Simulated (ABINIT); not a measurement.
# MgS (Niningerite): one start, several treatments of the self-energy, part 2 of 3

How much does the gap of MgS (Niningerite) depend on the approximation to the self-energy?

ABINIT 10.8.3.22 (patched build); PBE and many-body steps on it, plane waves. Known limits of the many-body steps: not at the basis limit; coarse k mesh.

So far. Step 5 (G0W0, Hybertsen-Louie plasmon pole): Against G0W0 in ABINIT (4×4×4 mesh, 56 bands, screening to 152.4 eV, Godby-Needs plasmon pole), the gap moves by −0.475 eV. Step 6 (G0W0, von der Linden-Horsch plasmon pole): Against G0W0 in ABINIT (4×4×4 mesh, 56 bands, screening to 152.4 eV, Godby-Needs plasmon pole), the gap moves by +0.044 eV.

## Step 7: G0W0, Engel-Farid plasmon pole

Level of this step: G0W0 on PBE, plane waves, norm-conserving pseudopotentials (ABINIT).

Input file run.abi:

```
acell 3*1.0 Angstrom
rprim 
  0.000000000000 2.601650000000 2.601650000000
  2.601650000000 0.000000000000 2.601650000000
  2.601650000000 2.601650000000 0.000000000000
ntypat 2
znucl 12 16
natom 2
typat 1 2
xred 
  0.000000000000 0.000000000000 0.000000000000
  0.500000000000 0.500000000000 0.500000000000
pp_dirpath "pseudos"
pseudos "Mg.upf, S.upf"
ecut 38
ngkpt 4 4 4
nshiftk 1
shiftk 0 0 0
kptopt 1
chksymbreak 0
istwfk *1
occopt 1
irdwfk 1
optdriver 4
nband 56
gwcalctyp 0
ecutsigx 38
symsigma 1
nkptgw 2
kptgw 
  0.0000000000 0.0000000000 0.0000000000
  0.5000000000 0.5000000000 0.0000000000
bdgw 
  6 12
  7 10
ecuteps 5.6
irdscr 1
ppmodel 4
indata_prefix "in"
outdata_prefix "out"
tmpdata_prefix "tmp"
```

On the command line:

```console
> abinit run.abi > log
```

Log:

```text
.Version 10.8.3.22 of ABINIT. v10.8.2 released Aug 2026.

 Symmetries : space group Fm -3 m (#225); Bravais cF (face-center cubic)
[... echo of the input left out ...]
== DATASET  1 ==================================================================
-   mpi_nproc: 1, omp_nthreads: -1 (-1 if OMP is not activated)

--- !DatasetInfo
iteration_state: {dtset: 1, }
dimensions: {natom: 2, nkpt: 8, mband: 56, nsppol: 1, nspinor: 1, nspden: 1, mpw: 2698, }
cutoff_energies: {ecut:  38.0, pawecutdg:  -1.0, }
[...]
Band     E0 <VxcDFT>   SigX SigC(E0)      Z dSigC/dE  Sig(E)    E-E0       E
[...]
9   7.062 -10.394  -6.090  -3.693   0.832  -0.202  -9.886   0.508   7.570
       10   8.689  -8.665  -4.411  -3.809   0.835  -0.197  -8.293   0.372   9.061

== END DATASET(S) ==============================================================
================================================================================

 -outvars: echo values of variables after computation  --------
           etotal      0.0000000000E+00
            nband          56
             nkpt           8
          spgroup         225
 [... the other variables as echoed above ...]

 Calculation completed.
```

Wall time 5.8 s (1 MPI rank of Arm Neoverse V1, shared host); peak memory 0.24 GiB.

Numbers from this step:

| Item | Value |
| --- | --- |
| G0W0 gap on the points computed | 4.305 eV |
| starting gap on the mesh | 2.783 eV |
| k of the valence top | 0, 0, 0 |
| k of the conduction bottom | 0.5, 0.5, 0 |
| least direct G0W0 gap on the computed points | 5.171 eV |

Against G0W0 in ABINIT (4×4×4 mesh, 56 bands, screening to 152.4 eV, Godby-Needs plasmon pole), the gap moves by +0.065 eV.

## Step 8: One-shot SEX

This step: one-shot SEX on PBE, plane waves, norm-conserving pseudopotentials.

Changes to run.abi since step 7:

```diff
@@ -25,3 +25,3 @@
 nband 56
-gwcalctyp 0
+gwcalctyp 6
 ecutsigx 38
@@ -37,3 +37,2 @@
 irdscr 1
-ppmodel 4
 indata_prefix "in"
```

On the command line:

```console
> abinit run.abi > log
```

Log:

```text
.Version 10.8.3.22 of ABINIT. v10.8.2 released Aug 2026.

 Symmetries : space group Fm -3 m (#225); Bravais cF (face-center cubic)
[... echo of the input left out ...]
== DATASET  1 ==================================================================
-   mpi_nproc: 1, omp_nthreads: -1 (-1 if OMP is not activated)

--- !DatasetInfo
iteration_state: {dtset: 1, }
dimensions: {natom: 2, nkpt: 8, mband: 56, nsppol: 1, nspinor: 1, nspden: 1, mpw: 2698, }
cutoff_energies: {ecut:  38.0, pawecutdg:  -1.0, }
[...]
Band     E0 <VxcDFT>   SigX SigC(E0)      Z dSigC/dE  Sig(E)    E-E0       E
[...]
9   7.062 -10.394  -6.090   2.778   1.000   0.000  -3.312   7.082  14.144
       10   8.689  -8.665  -4.411   2.274   1.000   0.000  -2.137   6.529  15.217

== END DATASET(S) ==============================================================
================================================================================

 -outvars: echo values of variables after computation  --------
           etotal      0.0000000000E+00
            nband          56
             nkpt           8
          spgroup         225
 [... the other variables as echoed above ...]

 Calculation completed.
```

The job ended after 2.9 s (1 MPI rank; peak memory 0.19 GiB).

Numbers from this step:

* quasiparticle gap on the points computed: 2.681 eV
* starting gap on the mesh: 2.783 eV
* k of the valence top: 0, 0, 0
* k of the conduction bottom: 0.5, 0.5, 0
* least direct quasiparticle gap on the computed points: 4.245 eV

Against G0W0 in ABINIT (4×4×4 mesh, 56 bands, screening to 152.4 eV, Godby-Needs plasmon pole), the gap moves by −1.559 eV.

## Step 9: One-shot COHSEX

This step: one-shot COHSEX on PBE, plane waves, norm-conserving pseudopotentials.

Changes to run.abi since step 8:

```diff
@@ -25,3 +25,3 @@
 nband 56
-gwcalctyp 6
+gwcalctyp 7
 ecutsigx 38
```

On the command line:

```console
> abinit run.abi > log
```

Log:

```text
.Version 10.8.3.22 of ABINIT. v10.8.2 released Aug 2026.

 Symmetries : space group Fm -3 m (#225); Bravais cF (face-center cubic)
[... echo of the input left out ...]
== DATASET  1 ==================================================================
-   mpi_nproc: 1, omp_nthreads: -1 (-1 if OMP is not activated)

--- !DatasetInfo
iteration_state: {dtset: 1, }
dimensions: {natom: 2, nkpt: 8, mband: 56, nsppol: 1, nspinor: 1, nspden: 1, mpw: 2698, }
cutoff_energies: {ecut:  38.0, pawecutdg:  -1.0, }
[...]
Band     E0 <VxcDFT>   SigX SigC(E0)      Z dSigC/dE  Sig(E)    E-E0       E
[...]
9   7.062 -10.394  -6.090  -5.063   1.000   0.000 -11.153  -0.759   6.303
       10   8.689  -8.665  -4.411  -5.230   1.000   0.000  -9.642  -0.976   7.712

== END DATASET(S) ==============================================================
================================================================================

 -outvars: echo values of variables after computation  --------
           etotal      0.0000000000E+00
            nband          56
             nkpt           8
          spgroup         225
 [... the other variables as echoed above ...]

 Calculation completed.
```

The job ended after 3 s (1 MPI rank; peak memory 0.19 GiB).

This step gave:

```yaml
quasiparticle_gap_on_the_points_computed: 5.372 eV
starting_gap_on_the_mesh: 2.783 eV
k_of_the_valence_top: 0, 0, 0
k_of_the_conduction_bottom: 0.5, 0.5, 0
least_direct_quasiparticle_gap_on_the_computed_points: 6.127 eV
```

Against G0W0 in ABINIT (4×4×4 mesh, 56 bands, screening to 152.4 eV, Godby-Needs plasmon pole), the gap moves by +1.132 eV.

## Step 10: One-shot Hartree-Fock

This step: one-shot Hartree-Fock on PBE, plane waves, norm-conserving pseudopotentials.

Changes to run.abi since step 9:

```diff
@@ -24,4 +24,4 @@
 optdriver 4
-nband 56
-gwcalctyp 7
+nband 12
+gwcalctyp 5
 ecutsigx 38
@@ -35,4 +35,4 @@
   7 10
-ecuteps 5.6
-irdscr 1
+ixc_sigma 40
+fftgw 31
 indata_prefix "in"
```

On the command line:

```console
> abinit run.abi > log
```

Log:

```text
.Version 10.8.3.22 of ABINIT. v10.8.2 released Aug 2026.

 Symmetries : space group Fm -3 m (#225); Bravais cF (face-center cubic)
[... echo of the input left out ...]
== DATASET  1 ==================================================================
-   mpi_nproc: 1, omp_nthreads: -1 (-1 if OMP is not activated)

--- !DatasetInfo
iteration_state: {dtset: 1, }
dimensions: {natom: 2, nkpt: 8, mband: 12, nsppol: 1, nspinor: 1, nspden: 1, mpw: 2698, }
cutoff_energies: {ecut:  38.0, pawecutdg:  -1.0, }
[...]
Band     E0 <VxcDFT>   SigX SigC(E0)      Z dSigC/dE  Sig(E)    E-E0       E
[...]
9   7.062 -10.394  -6.090   0.000   1.000   0.000  -6.090   4.304  11.366
       10   8.689  -8.665  -4.411   0.000   1.000   0.000  -4.411   4.254  12.943

== END DATASET(S) ==============================================================
================================================================================

 -outvars: echo values of variables after computation  --------
           etotal      0.0000000000E+00
            nband          12
             nkpt           8
          spgroup         225
 [... the other variables as echoed above ...]

 Calculation completed.
```

Wall time 2.6 s (1 MPI rank); peak memory 0.17 GiB.

This step gave:

```
quasiparticle gap on the points computed              : 10.14 eV
starting gap on the mesh                              : 2.783 eV
k of the valence top                                  : 0, 0, 0
k of the conduction bottom                            : 0.5, 0.5, 0
least direct quasiparticle gap on the computed points : 11.44 eV
```

Against G0W0 in ABINIT (4×4×4 mesh, 56 bands, screening to 152.4 eV, Godby-Needs plasmon pole), the gap moves by +5.901 eV.

## Step 11: Screening, 4×4×4 mesh, 56 bands, screening to 152.4 eV

This step: RPA screening on PBE, plane waves, norm-conserving pseudopotentials.

Changes to run.abi since step 10:

```diff
@@ -23,16 +23,14 @@
 irdwfk 1
-optdriver 4
-nband 12
-gwcalctyp 5
-ecutsigx 38
-symsigma 1
-nkptgw 2
-kptgw 
-  0.0000000000 0.0000000000 0.0000000000
-  0.5000000000 0.5000000000 0.0000000000
-bdgw 
-  6 12
-  7 10
-ixc_sigma 40
-fftgw 31
+optdriver 3
+nband 56
+ecuteps 5.6
+inclvkb 2
+awtr 1
+symchi 1
+gwcalctyp 2
+nfreqre 16
+freqremax 40 eV
+nfreqim 8
+spmeth 1
+nomegasf 120
 indata_prefix "in"
```

On the command line:

```console
> abinit run.abi > log
```

Log:

```text
.Version 10.8.3.22 of ABINIT. v10.8.2 released Aug 2026.

 Symmetries : space group Fm -3 m (#225); Bravais cF (face-center cubic)
[... echo of the input left out ...]
== DATASET  1 ==================================================================
-   mpi_nproc: 1, omp_nthreads: -1 (-1 if OMP is not activated)

--- !DatasetInfo
iteration_state: {dtset: 1, }
dimensions: {natom: 2, nkpt: 8, mband: 56, nsppol: 1, nspinor: 1, nspden: 1, mpw: 2698, }
cutoff_energies: {ecut:  38.0, pawecutdg:  -1.0, }
electrons: {nelect:   1.60000000E+01, charge:   0.00000000E+00, occopt:   1.00000000E+00, tsmear:   1.00000000E-02, }

 SCREENING: Calculation of the susceptibility and dielectric matrices

 Based on a program developped by R.W. Godby, V. Olevano, G. Onida, and L. Reining.
 Incorporated in ABINIT by V. Olevano, G.-M. Rignanese, and M. Torrent.
.Using double precision arithmetic ; gwpc =  8

[... cell and pseudopotentials left out ...]
--------------------------------------------------------------------------------

 ==== K-mesh for the wavefunctions ====
 Number of points in the irreducible wedge :     8
[... list of points left out ...]
 Together with 48 symmetry operations and time-reversal symmetry
 yields    64 points in the full Brillouin Zone.

 ==== Q-mesh for the screening function ====
 Number of points in the irreducible wedge :     8
[... list of points left out ...]
 Together with 48 symmetry operations and time-reversal symmetry
 yields    64 points in the full Brillouin Zone.

 setmesh: FFT mesh size selected  =    27x   27x   27
          total number of points  =        19683

 vcoul_init : cutoff-mode = AUXILIARY_FUNCTION
 q-points for optical limit:   1
     1)      0.000010    0.000020    0.000030

- screening: taking advantage of time-reversal symmetry
- Maximum band index for partially occupied states nbvw = 8
- Remaining bands to be divided among processors   nbcw = 48
- Number of bands treated by each node ~48

 Number of electrons calculated from density =   16.0000; Expected =   16.0000
 average of density, n =  0.067320
 r_s =    1.5249
 omega_plasma =   25.0282 [eV]

 calculating chi0 at frequencies [eV] :
  1    0.000000E+00    0.000000E+00
  2    2.666667E+00    0.000000E+00
  3    5.333333E+00    0.000000E+00
[...]
23    0.000000E+00    6.374238E+01
 24    0.000000E+00    8.974996E+01

--------------------------------------------------------------------------------
  q-point number  1        q = ( 0.000000, 0.000000, 0.000000) [r.l.u.]
--------------------------------------------------------------------------------
[... chi0 elements left out ...]
  [... further frequencies ...]

 No. of calculated frequencies >  15, stop printing
 For q-point:  0.000010 0.000020 0.000030
  dielectric constant =   6.1531
  dielectric constant without local fields =   7.1215

  Average fulfillment of the sum rule on Im[epsilon] for q-point    1 :     51.26  [%]
[... wings left out ...]
  q-point number  2        q = ( 0.250000, 0.000000, 0.000000) [r.l.u.]
--------------------------------------------------------------------------------
[... chi0 elements left out ...]
  [... further frequencies ...]

 No. of calculated frequencies >  15, stop printing
  Average fulfillment of the sum rule on Im[epsilon] for q-point    2 :     61.08  [%]

 [... 6 further q-points ...]
```

It took 41 s on 1 MPI rank; peak memory 0.29 GiB.

This step gave:

| Quantity | Value |
| --- | --- |
| ε∞ with local fields, on this mesh, along the program's q direction | 6.153 |
| the same without local fields | 7.122 |
| plasma frequency | 25.03 eV |
| plane waves in the screening matrix | 169 |

## Step 12: G0W0, contour deformation

This step: G0W0 on PBE, plane waves, norm-conserving pseudopotentials.

Changes to run.abi since step 11:

```diff
@@ -23,14 +23,16 @@
 irdwfk 1
-optdriver 3
+optdriver 4
 nband 56
+gwcalctyp 2
+ecutsigx 38
+symsigma 1
+nkptgw 2
+kptgw 
+  0.0000000000 0.0000000000 0.0000000000
+  0.5000000000 0.5000000000 0.0000000000
+bdgw 
+  6 12
+  7 10
 ecuteps 5.6
-inclvkb 2
-awtr 1
-symchi 1
-gwcalctyp 2
-nfreqre 16
-freqremax 40 eV
-nfreqim 8
-spmeth 1
-nomegasf 120
+irdscr 1
 indata_prefix "in"
```

On the command line:

```console
> abinit run.abi > log
```

Log:

```text
.Version 10.8.3.22 of ABINIT. v10.8.2 released Aug 2026.

 Symmetries : space group Fm -3 m (#225); Bravais cF (face-center cubic)
[... echo of the input left out ...]
== DATASET  1 ==================================================================
-   mpi_nproc: 1, omp_nthreads: -1 (-1 if OMP is not activated)

--- !DatasetInfo
iteration_state: {dtset: 1, }
dimensions: {natom: 2, nkpt: 8, mband: 56, nsppol: 1, nspinor: 1, nspden: 1, mpw: 2698, }
cutoff_energies: {ecut:  38.0, pawecutdg:  -1.0, }
[...]
Band     E0 <VxcDFT>   SigX SigC(E0)      Z dSigC/dE  Sig(E)    E-E0       E
[...]
10   8.689  -8.665  -4.411  -3.647   0.811  -0.232  -8.172   0.493   9.182
       10   0.000   0.000   0.000  -0.000   0.000   0.000  -0.000  -0.000  -0.000

== END DATASET(S) ==============================================================
================================================================================

 -outvars: echo values of variables after computation  --------
           etotal      0.0000000000E+00
            nband          56
             nkpt           8
          spgroup         225
 [... the other variables as echoed above ...]

 Calculation completed.
```

It took 8 s on 1 MPI rank; peak memory 0.33 GiB.

Numbers from this step:

```yaml
g0w0_gap_on_the_points_computed: 4.242 eV
starting_gap_on_the_mesh: 2.783 eV
k_of_the_valence_top: 0, 0, 0
k_of_the_conduction_bottom: 0.5, 0.5, 0
least_direct_g0w0_gap_on_the_computed_points: 5.129 eV
```

Against G0W0 in ABINIT (4×4×4 mesh, 56 bands, screening to 152.4 eV, Godby-Needs plasmon pole), the gap moves by +0.002 eV.

(Continued in part 3 of 3.)

[Paths, hosts, dates, memory and timing lines, banners, echoed tables and standing remarks are left out of the program output.]

[Logs are printed without paths, hosts, clocks, repeated set-up lines and the standing remarks that a program may print on its own settings, such as how far it seeks lower states.]

[Runs of the session that timed out or met a known fault of the program may be left out.]

[Hosts, paths, dates, database ids (printed as entryN), source tags and the programs' standing remarks are cut or masked in the printed files.]

[G0W0 gaps are taken among the corrected bands and points alone; a level outside them can change the order at an edge.]

[Where the unnamed code stands beside ABINIT at settings called matched, ABINIT's density can come from a denser mesh and the files from another edition; pairs whose starting gaps differed by over 0.03 eV were left out, so agreement reads better than it is.]
